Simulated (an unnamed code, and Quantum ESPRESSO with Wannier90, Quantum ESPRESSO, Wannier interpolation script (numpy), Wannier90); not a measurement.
**Do two codes agree on the Hall response of FeNi3?**

The same cell of FeNi3 goes through two programs. Which numbers are robust?

Method: PBE, plane waves, spinors with spin–orbit coupling; Wannier interpolation, in the unnamed code, and Quantum ESPRESSO with Wannier90.

Report form: the programs' logs are mostly left out.

### Step 1. The structure

Symmetry: Pm-3m, No. 221, cubic system. The conventional cell has a = 3.545 Å, b = 3.545 Å, c = 3.545 Å, α = 90.00°, β = 90.00°, γ = 90.00°. Fe has 12 Ni at 2.51 Å nearest. Ni has 4 Fe at 2.51 Å and 8 Ni at 2.51 Å nearest. Farther neighbours are not listed.

The cell is taken from the Crystallography Open Database. 

### Step 2. SCF on spinors, the unnamed code

Anomalous and spin Hall currents need spin–orbit coupling here, so the states are spinors from the start. The run fixes the density and the energy scale for the windows of the Wannier step. With the coupling on, the direction of the moments lowers the symmetry and decides which components may be finite. A path through the zone is solved too, as a test for the model.

Starting order: parallel moments, majority spin along (0.58, 0.58, 0.58).

Contents of input.yaml:

```yaml
crystal:
  lattice:
    - [3.545, 0.0, 0.0]
    - [0.0, 3.545, 0.0]
    - [0.0, 0.0, 3.545]
  atoms:
    - { symbol: Fe, position: [0.0, 0.0, 0.0], spin: 2.8, spin_axis: [0.57735027, 0.57735027, 0.57735027] }
    - { symbol: Ni, position: [0.0, 0.5, 0.5], spin: 0.8, spin_axis: [0.57735027, 0.57735027, 0.57735027] }
    - { symbol: Ni, position: [0.5, 0.0, 0.5], spin: 0.8, spin_axis: [0.57735027, 0.57735027, 0.57735027] }
    - { symbol: Ni, position: [0.5, 0.5, 0.0], spin: 0.8, spin_axis: [0.57735027, 0.57735027, 0.57735027] }
kpoints:
  mp_grid: { grid: [6, 6, 6] }
  band_path:
    path:
      - [0.0, 0.0, 0.0]
      - [0.0, 0.5, 0.0]
      - [0.5, 0.5, 0.0]
      - [0.0, 0.0, 0.0]
      - [0.5, 0.5, 0.5]
      - [0.0, 0.5, 0.0]
    npoints: 15
scf:
  occupations: { method: fermi_dirac, width: 0.05 }
  n_extra_bands: 36
  max_iter: 120
hamiltonian:
  xc: pbe
  pseudopotentials: { kind: nc_fr }
magnetization:
  noncollinear: true
  spin_orbit: true
basis:
  ecutwfc: 1070.0
output:
  write_bands: true
  eigenvalues: true
checkpoint:
  write: ck
```

Started as:

```console
$ dft run input.yaml --threads 8 --pin off --max-ram 16384MiB --backend cpu --events-out ev --progress --plain --runs-dir out
```

It took 1.8 min on 8 threads of Arm Neoverse N1, shared host; peak memory 2.5 GiB.

Numbers from this step:

```
Fermi energy  : 18.60 eV
magnetization : 4.935 μB
```

The run ends ferromagnetic, in the typed pattern.

The cutoff lies under the one recommended for these potentials, to save time; total energies need not be converged at it.

### Step 3. The Wannier set

The dense sums are done on a tight-binding model made from this coarse mesh. The frozen window covers the Fermi energy, where the model has to be best; the outer window reaches high to give the trial orbitals states to project on.

Trial orbitals: Fe 4s, Fe 4p, Fe 3d, Ni 4s, Ni 4p and Ni 3d (72 spinor functions). The windows are counted from the Fermi energy of the run before: outer to 48.0 eV above it, frozen to 3.0 eV.

input.yaml, the sections that differ from step 2:

```yaml
kpoints:
  mp_grid: { grid: [6, 6, 6] }
checkpoint:
  read: ck
  post_process_only: true
output:
  wannier:
    kmesh: [4, 4, 4]
    projections:
      - { species: Fe, l: s, shell: 4 }
      - { species: Fe, l: p, shell: 4 }
      - { species: Fe, l: d, shell: 3 }
      - { species: Ni, l: s, shell: 4 }
      - { species: Ni, l: p, shell: 4 }
      - { species: Ni, l: d, shell: 3 }
    seedname: w
    disentanglement:
      window: [9.29, 66.6]
      frozen_window: [9.29, 21.6]
      conv_tol: 1.0e-07
      mix: 1.0
    minimise: true
    conv_tol: 1.0e-05
    max_iter: 1500
    write_tb: true
    ahc: { kmesh: [12, 12, 12], sigma_tolerance_s_per_cm: 25.0 }
# crystal, scf, hamiltonian, magnetization, basis: as in step 2
```

Elapsed: 9.2 min, on 8 threads; peak memory 4.3 GiB.

Numbers from this step:

| Item | Value |
| --- | --- |
| gauge-invariant spread | 38.96 Å² |
| total spread | 49.71 Å² |
| line searches of the spread | 74 |
| subspace iterations | 46 |
| mean miss of frozen states between mesh points | 0.007213 eV |

The run warns that some states missed the solver's threshold; the test on the path below shows whether that reached the model.

### Step 4. Berry-phase sums

Now the model is summed over the zone. Several meshes show the convergence; the finer ones use the symmetry of the state to skip equivalent points.

A script picks the subspace from the projections, lowers the spread by a short descent, and takes spin and orbital operators from the orthonormalised projections. Pairs of states closer than 0.02 eV are damped in the spin and orbital sums (the key broadening serves the optics alone). Meshes are rounded to multiples of the Wannier mesh, and the results are averaged over the point group, which imposes its zeros and equalities. The tops of the windows are set anew from the energies on the Wannier mesh. Vectors are given as (σ_yz, σ_zx, σ_xy). The axis is that of the majority spin, which the programs print as a positive magnetization (up less down electrons); the magnetic moment of electrons points against their spin, so papers that count along it give the other sign.

Contents of berry.in:

```
seed = w
model = projections
fermi_energy = 18.60226
temperature = 300
threads = 8
electrons = 38
moments = 1.639 1.639 1.639  0.408 0.408 0.408  0.408 0.408 0.408  0.408 0.408 0.408
meshes = 24 24 24  48 48 48  72 72 72
reduce_mesh = true
outer_window = 9.29 66.21
frozen_window = 9.29 21.60
subspace_iterations = 15
spread_steps = 150
start = atomic
broadening = 0.2
plane = -0.5 -0.5 -0.0  1 0 0  0 1 0
plane_points = 61
node_window = 0.2
node_mesh = 10
tight_binding_limit = true
bands_file = bands.tsv
path = 0 0 0  0 0.5 0  0.5 0.5 0  0 0 0  0.5 0.5 0.5  0 0.5 0
check_window = 1.5
```

Started as:

```console
$ python berry.py berry.in
```

It took 8.6 min on 8 threads; peak memory 0.96 GiB.

The model follows the run's bands within 1.5 eV of the Fermi energy to 6.3 meV r.m.s. and 49 meV at worst, inside the 50 and 400 meV that were set as limits.

On the meshes from coarse to fine the Hall conductivity along the spin axis at 300 K reads 103, 610 and 280 S/cm. The last step changes it by about 118 %, so the sum is not converged.

T = 300 K, mesh [72, 72, 72]. Table of anomalous Hall conductivity, yz = zx = xy by shift of the Fermi energy, zero at the neutral filling:

shift of the Fermi energy (eV), anomalous Hall conductivity, yz = zx = xy (S/cm) and a bar from the least value:
```
    -1.50       -385 ######
    -1.35        181 #########
    -1.20       -504 ######
    -1.05      -1600 
    -0.95      -1566 
    -0.80       -373 ######
    -0.65       -207 #######
    -0.50       -321 #######
    -0.35       -191 #######
    -0.20        -80 ########
    -0.05         32 ########
     0.00        162 #########
     0.05        212 #########
     0.20        117 #########
     0.35       -317 #######
     0.50        171 #########
     0.65        372 ##########
     0.80       4168 ##############################
     0.95       -160 #######
     1.05        510 ###########
     1.20        377 ##########
     1.35        209 #########
     1.50        216 #########
```

### Step 5. The state with spin–orbit coupling, Quantum ESPRESSO

The second program starts from the same cell and the same pattern of moments (typed as fractions of the valence charge, somewhat larger).

Starting order: parallel moments, majority spin along (0.58, 0.58, 0.58).

Contents of scf.in:

```
&control
  calculation = 'scf', prefix = 'w', outdir = './tmp', pseudo_dir = './pseudo'
/
&system
  ibrav = 0, nat = 4, ntyp = 2
  ecutwfc = 83
  occupations = 'smearing', smearing = 'fd', degauss = 0.003675
  nbnd = 107
  noncolin = .true., lspinorb = .true.
  starting_magnetization(1) = 0.262, angle1(1) = 54.7356, angle2(1) = 45.0000
  starting_magnetization(2) = 0.067, angle1(2) = 54.7356, angle2(2) = 45.0000
/
&electrons
  conv_thr = 1e-09, mixing_beta = 0.4, mixing_mode = 'plain', electron_maxstep = 100
/
CELL_PARAMETERS angstrom
 3.54500000 0.00000000 0.00000000
 0.00000000 3.54500000 0.00000000
 0.00000000 0.00000000 3.54500000
ATOMIC_SPECIES
 Fe 1.0 Fe.upf
 Ni 1.0 Ni.upf
ATOMIC_POSITIONS crystal
 Fe 0.00000000 0.00000000 0.00000000
 Ni 0.00000000 0.50000000 0.50000000
 Ni 0.50000000 0.00000000 0.50000000
 Ni 0.50000000 0.50000000 0.00000000
K_POINTS automatic
 6 6 6 0 0 0
```

Started as:

```console
$ OMP_NUM_THREADS=1 mpirun -n 8 pw.x -nk 8 -in scf.in > scf.out
```

Numbers from this step:

```
Fermi energy           : 18.60 eV
magnetization          : 2.85, 2.85, 2.85 μB
absolute magnetization : 5.49 μB
```

The run ends ferromagnetic, in the typed pattern.

### Step 6. States on the Wannier mesh

This interface needs every point of a uniform mesh, without symmetry, and many empty states for the outer window.

Contents of nscf.in:

```
&control
  calculation = 'nscf', prefix = 'w', outdir = './tmp', pseudo_dir = './pseudo', verbosity = 'low'
/
&system
  ibrav = 0, nat = 4, ntyp = 2
  ecutwfc = 83
  occupations = 'smearing', smearing = 'fd', degauss = 0.003675
  nbnd = 178
  noncolin = .true., lspinorb = .true.
  starting_magnetization(1) = 0.262, angle1(1) = 54.7356, angle2(1) = 45.0000
  starting_magnetization(2) = 0.067, angle1(2) = 54.7356, angle2(2) = 45.0000
  nosym = .true., noinv = .true.
/
&electrons
  conv_thr = 1e-09, mixing_beta = 0.4, mixing_mode = 'plain', electron_maxstep = 100, diago_full_acc = .true.
/
CELL_PARAMETERS angstrom
 3.54500000 0.00000000 0.00000000
 0.00000000 3.54500000 0.00000000
 0.00000000 0.00000000 3.54500000
ATOMIC_SPECIES
 Fe 1.0 Fe.upf
 Ni 1.0 Ni.upf
ATOMIC_POSITIONS crystal
 Fe 0.00000000 0.00000000 0.00000000
 Ni 0.00000000 0.50000000 0.50000000
 Ni 0.50000000 0.00000000 0.50000000
 Ni 0.50000000 0.50000000 0.00000000
K_POINTS crystal
64
 0.0000000000 0.0000000000 0.0000000000 0.01562500
 0.0000000000 0.0000000000 0.2500000000 0.01562500
 0.0000000000 0.0000000000 0.5000000000 0.01562500
 ... (the rest of the uniform mesh)
```

Started as:

```console
$ OMP_NUM_THREADS=1 mpirun -n 8 pw.x -nk 8 -in nscf.in > nscf.out
```

### Step 7. Overlaps, projections and spin matrices

Overlaps between neighbouring points give spreads and the position operator; the spin matrices serve the spin current.

Contents of pw2wan.in:

```
&inputpp
  outdir = './tmp', prefix = 'w', seedname = 'w'
  write_mmn = .true., write_amn = .true., write_spn = .true., spn_formatted = .true.
/
```

Started as:

```console
$ OMP_NUM_THREADS=1 mpirun -n 8 pw2wannier90.x -in pw2wan.in > pw2wannier90.out
```

### Step 8. Wannier90

Wannier90 first disentangles the subspace, then fixes the gauge.

Contents of w.win:

```
num_wann = 72
num_bands = 146
exclude_bands = 1-32
dis_win_max = 72.49
dis_froz_max = 21.6
dis_num_iter = 200
dis_conv_tol = 1e-7
dis_mix_ratio = 0.8
num_iter = 200
conv_tol = 1e-6
conv_window = 4
num_print_cycles = 50
guiding_centres = true
spinors = true
spn_formatted = true
write_u_matrices = true
begin projections
f=0.000000,0.000000,0.000000:s;p;d
f=0.000000,0.500000,0.500000:s;p;d
f=0.500000,0.000000,0.500000:s;p;d
f=0.500000,0.500000,0.000000:s;p;d
end projections
begin unit_cell_cart
ang
 3.54500000 0.00000000 0.00000000
 0.00000000 3.54500000 0.00000000
 0.00000000 0.00000000 3.54500000
end unit_cell_cart
begin atoms_frac
Fe 0.00000000 0.00000000 0.00000000
Ni 0.00000000 0.50000000 0.50000000
Ni 0.50000000 0.00000000 0.50000000
Ni 0.50000000 0.50000000 0.00000000
end atoms_frac
mp_grid = 4 4 4
begin kpoints
 0.0000000000 0.0000000000 0.0000000000
 0.0000000000 0.0000000000 0.2500000000
 0.0000000000 0.0000000000 0.5000000000
 ... (the rest of the uniform mesh)
end kpoints
```

Started as:

```console
$ OMP_NUM_THREADS=1 mpirun -n 8 wannier90.x w > wannier90.out
```

Read from the output:

- gauge-invariant spread: 36.21 Å²
- diagonal spread: 0.001625 Å²
- off-diagonal spread: 10.13 Å²
- total spread: 46.34 Å²

Interpolated by postw90 (geninterp) along a path through the zone, the model misses the run's bands near the Fermi energy by 11 meV r.m.s. (101 meV at most).

### Step 9. Sums over the zone

The same sums are made on Wannier90's model.

A script takes Wannier90's subspace and gauge as they are, with no iterations of its own, and reads the exact spin matrices. Pairs of states closer than 0.02 eV are damped in the spin and orbital sums (the key broadening serves the optics alone). Meshes are rounded to multiples of the Wannier mesh, and the results are averaged over the point group, which imposes its zeros and equalities. Vectors are given as (σ_yz, σ_zx, σ_xy). The axis is that of the majority spin, which the programs print as a positive magnetization (up less down electrons); the magnetic moment of electrons points against their spin, so papers that count along it give the other sign.

Contents of berry.in:

```
seed = w
model = wannier90
reduce_mesh = true
fermi_energy = 18.60232
temperature = 300
threads = 8
electrons = 38
moments = 1.725 1.725 1.725  0.409 0.409 0.409  0.409 0.409 0.409  0.409 0.409 0.409
meshes = 24 24 24  48 48 48  72 72 72
outer_window = 9.24 72.49
frozen_window = 9.24 21.6
broadening = 0.1
plane = -0.0 -0.5 -0.5  0 1 0  0 0 1
plane_points = 61
node_window = 0.2
node_mesh = 10
```

Started as:

```console
$ python berry.py berry.in
```

Elapsed: 6.6 min, on 8 threads; peak memory 1 GiB; 38 min of CPU time.

The model follows the run's bands within 1.5 eV of the Fermi energy to 11 meV r.m.s. and 101 meV at worst, inside the 50 and 400 meV that were set as limits.

On the meshes from coarse to fine the Hall conductivity along the spin axis at 300 K reads 39, 277 and 104 S/cm. The last step changes it by about 165 %, so the sum is not converged.

### Step 10. The two chains compared

Potentials: norm-conserving in the unnamed code, norm-conserving in Quantum ESPRESSO (the same PseudoDojo files). Cutoffs 1070 and 1129.3 eV, self-consistent meshes 6×6×6 and 6×6×6, smearing 0.05 and 0.05 eV.

| quantity | unnamed code | Quantum ESPRESSO |
| --- | --- | --- |
| Hall conductivity along the spin axis (S/cm) | 280 | 104 |
| miss along the path near the Fermi energy, r.m.s. (eV) | 0.006252 | 0.0112 |

The runs together, line yz. Table of anomalous Hall conductivity, yz by shift of the Fermi energy, zero at the neutral filling:

| shift of the Fermi energy (eV) | unnamed code (S/cm) | Quantum ESPRESSO (S/cm) |
| --- | --- | --- |
| -1.50 | -385 | -329 |
| -1.40 | -178 | -219 |
| -1.35 | 181 | 86.6 |
| -1.25 | -144 | -222 |
| -1.20 | -504 | -497 |
| -1.10 | -1187 | -1105 |
| -1.00 | -1746 | -1674 |
| -0.95 | -1566 | -1455 |
| -0.85 | -867 | -990 |
| -0.75 | -79.4 | -168 |
| -0.70 | 26.3 | 1.3 |
| -0.60 | -388 | -356 |
| -0.55 | -429 | -438 |
| -0.45 | -248 | -196 |
| -0.35 | -191 | -162 |
| -0.30 | -169 | -146 |
| -0.20 | -80.1 | -79.3 |
| -0.10 | -41.7 | -43.3 |
| -0.05 | 32.1 | 6.5 |
| 0.00 | 162 | 60.2 |
| 0.05 | 212 | 108 |
| 0.10 | 171 | 113 |
| 0.20 | 117 | 75.6 |
| 0.30 | -117 | -170 |
| 0.35 | -317 | -365 |
| 0.45 | -289 | -346 |
| 0.55 | 231 | 232 |
| 0.60 | -66.4 | 3 |
| 0.70 | 3548 | 412 |
| 0.75 | 8639 | 493 |
| 0.85 | 977 | 253 |
| 0.95 | -160 | -49.7 |
| 1.00 | 112 | -131 |
| 1.10 | 477 | 137 |
| 1.20 | 377 | 205 |
| 1.25 | 452 | 185 |
| 1.35 | 209 | 191 |
| 1.40 | 215 | 159 |
| 1.50 | 216 | 105 |

### Step 11. Summary of results

- Hall conductivity along the spin axis, the unnamed code: 280 S/cm
- Hall conductivity along the spin axis, Quantum ESPRESSO: 104 S/cm

The Hall conductivities, 280 and 104, differ by 63 % of the larger, which lies inside the last mesh step of the sums (330), so no difference between the programs is shown. In doubt for the unnamed code: the Hall value (not converged in the mesh). A shift of the Fermi energy by ±0.1 eV moves the largest component of the unnamed-code model between -41.7 and 212 S/cm, so doping, disorder or another functional can change it much. Narrow spikes in the scan can be artefacts of the mesh. In doubt for Quantum ESPRESSO: the Hall value (not converged in the mesh). Over the scan the two curves (yz) lie furthest apart at a shift of 0.75 eV (8639 against 493), which is 94 % of the larger curve's peak. Both models are summed by one script on like meshes, so this tests the states and the Wannier functions, not the sum. The spin operators differ too: projected for the unnamed code, exact for Quantum ESPRESSO. The self-consistent runs give net moments of 4.94 and 4.94 μB a cell. No headline spin Hall value is taken, since the listed components don't have their spin along these moments. Only the intrinsic part is computed; wherever there are carriers, scattering adds side-jump and skew parts of either sign. The typed magnetic state was kept; it was not shown to be the lowest, and a real sample may order otherwise.

[Logs and program files are shortened in this print: banners, set-up blocks, solver, clock and traceback lines can be left out without a mark of their own.]

[Logs are printed without paths, hosts, clocks, repeated set-up lines and the standing remarks that a program may print on its own settings, such as how far it seeks lower states.]

[Hosts, paths, dates, database ids (printed as entryN), source tags and the programs' standing remarks are cut or masked in the printed files.]

[Where a cell is said to come from a database of computed structures, the database is the Materials Project.]

[Lattice constants of own cells that a recipe calls measured were typed without a cited source.]

[This study's Quantum ESPRESSO runs used version 7.5.]
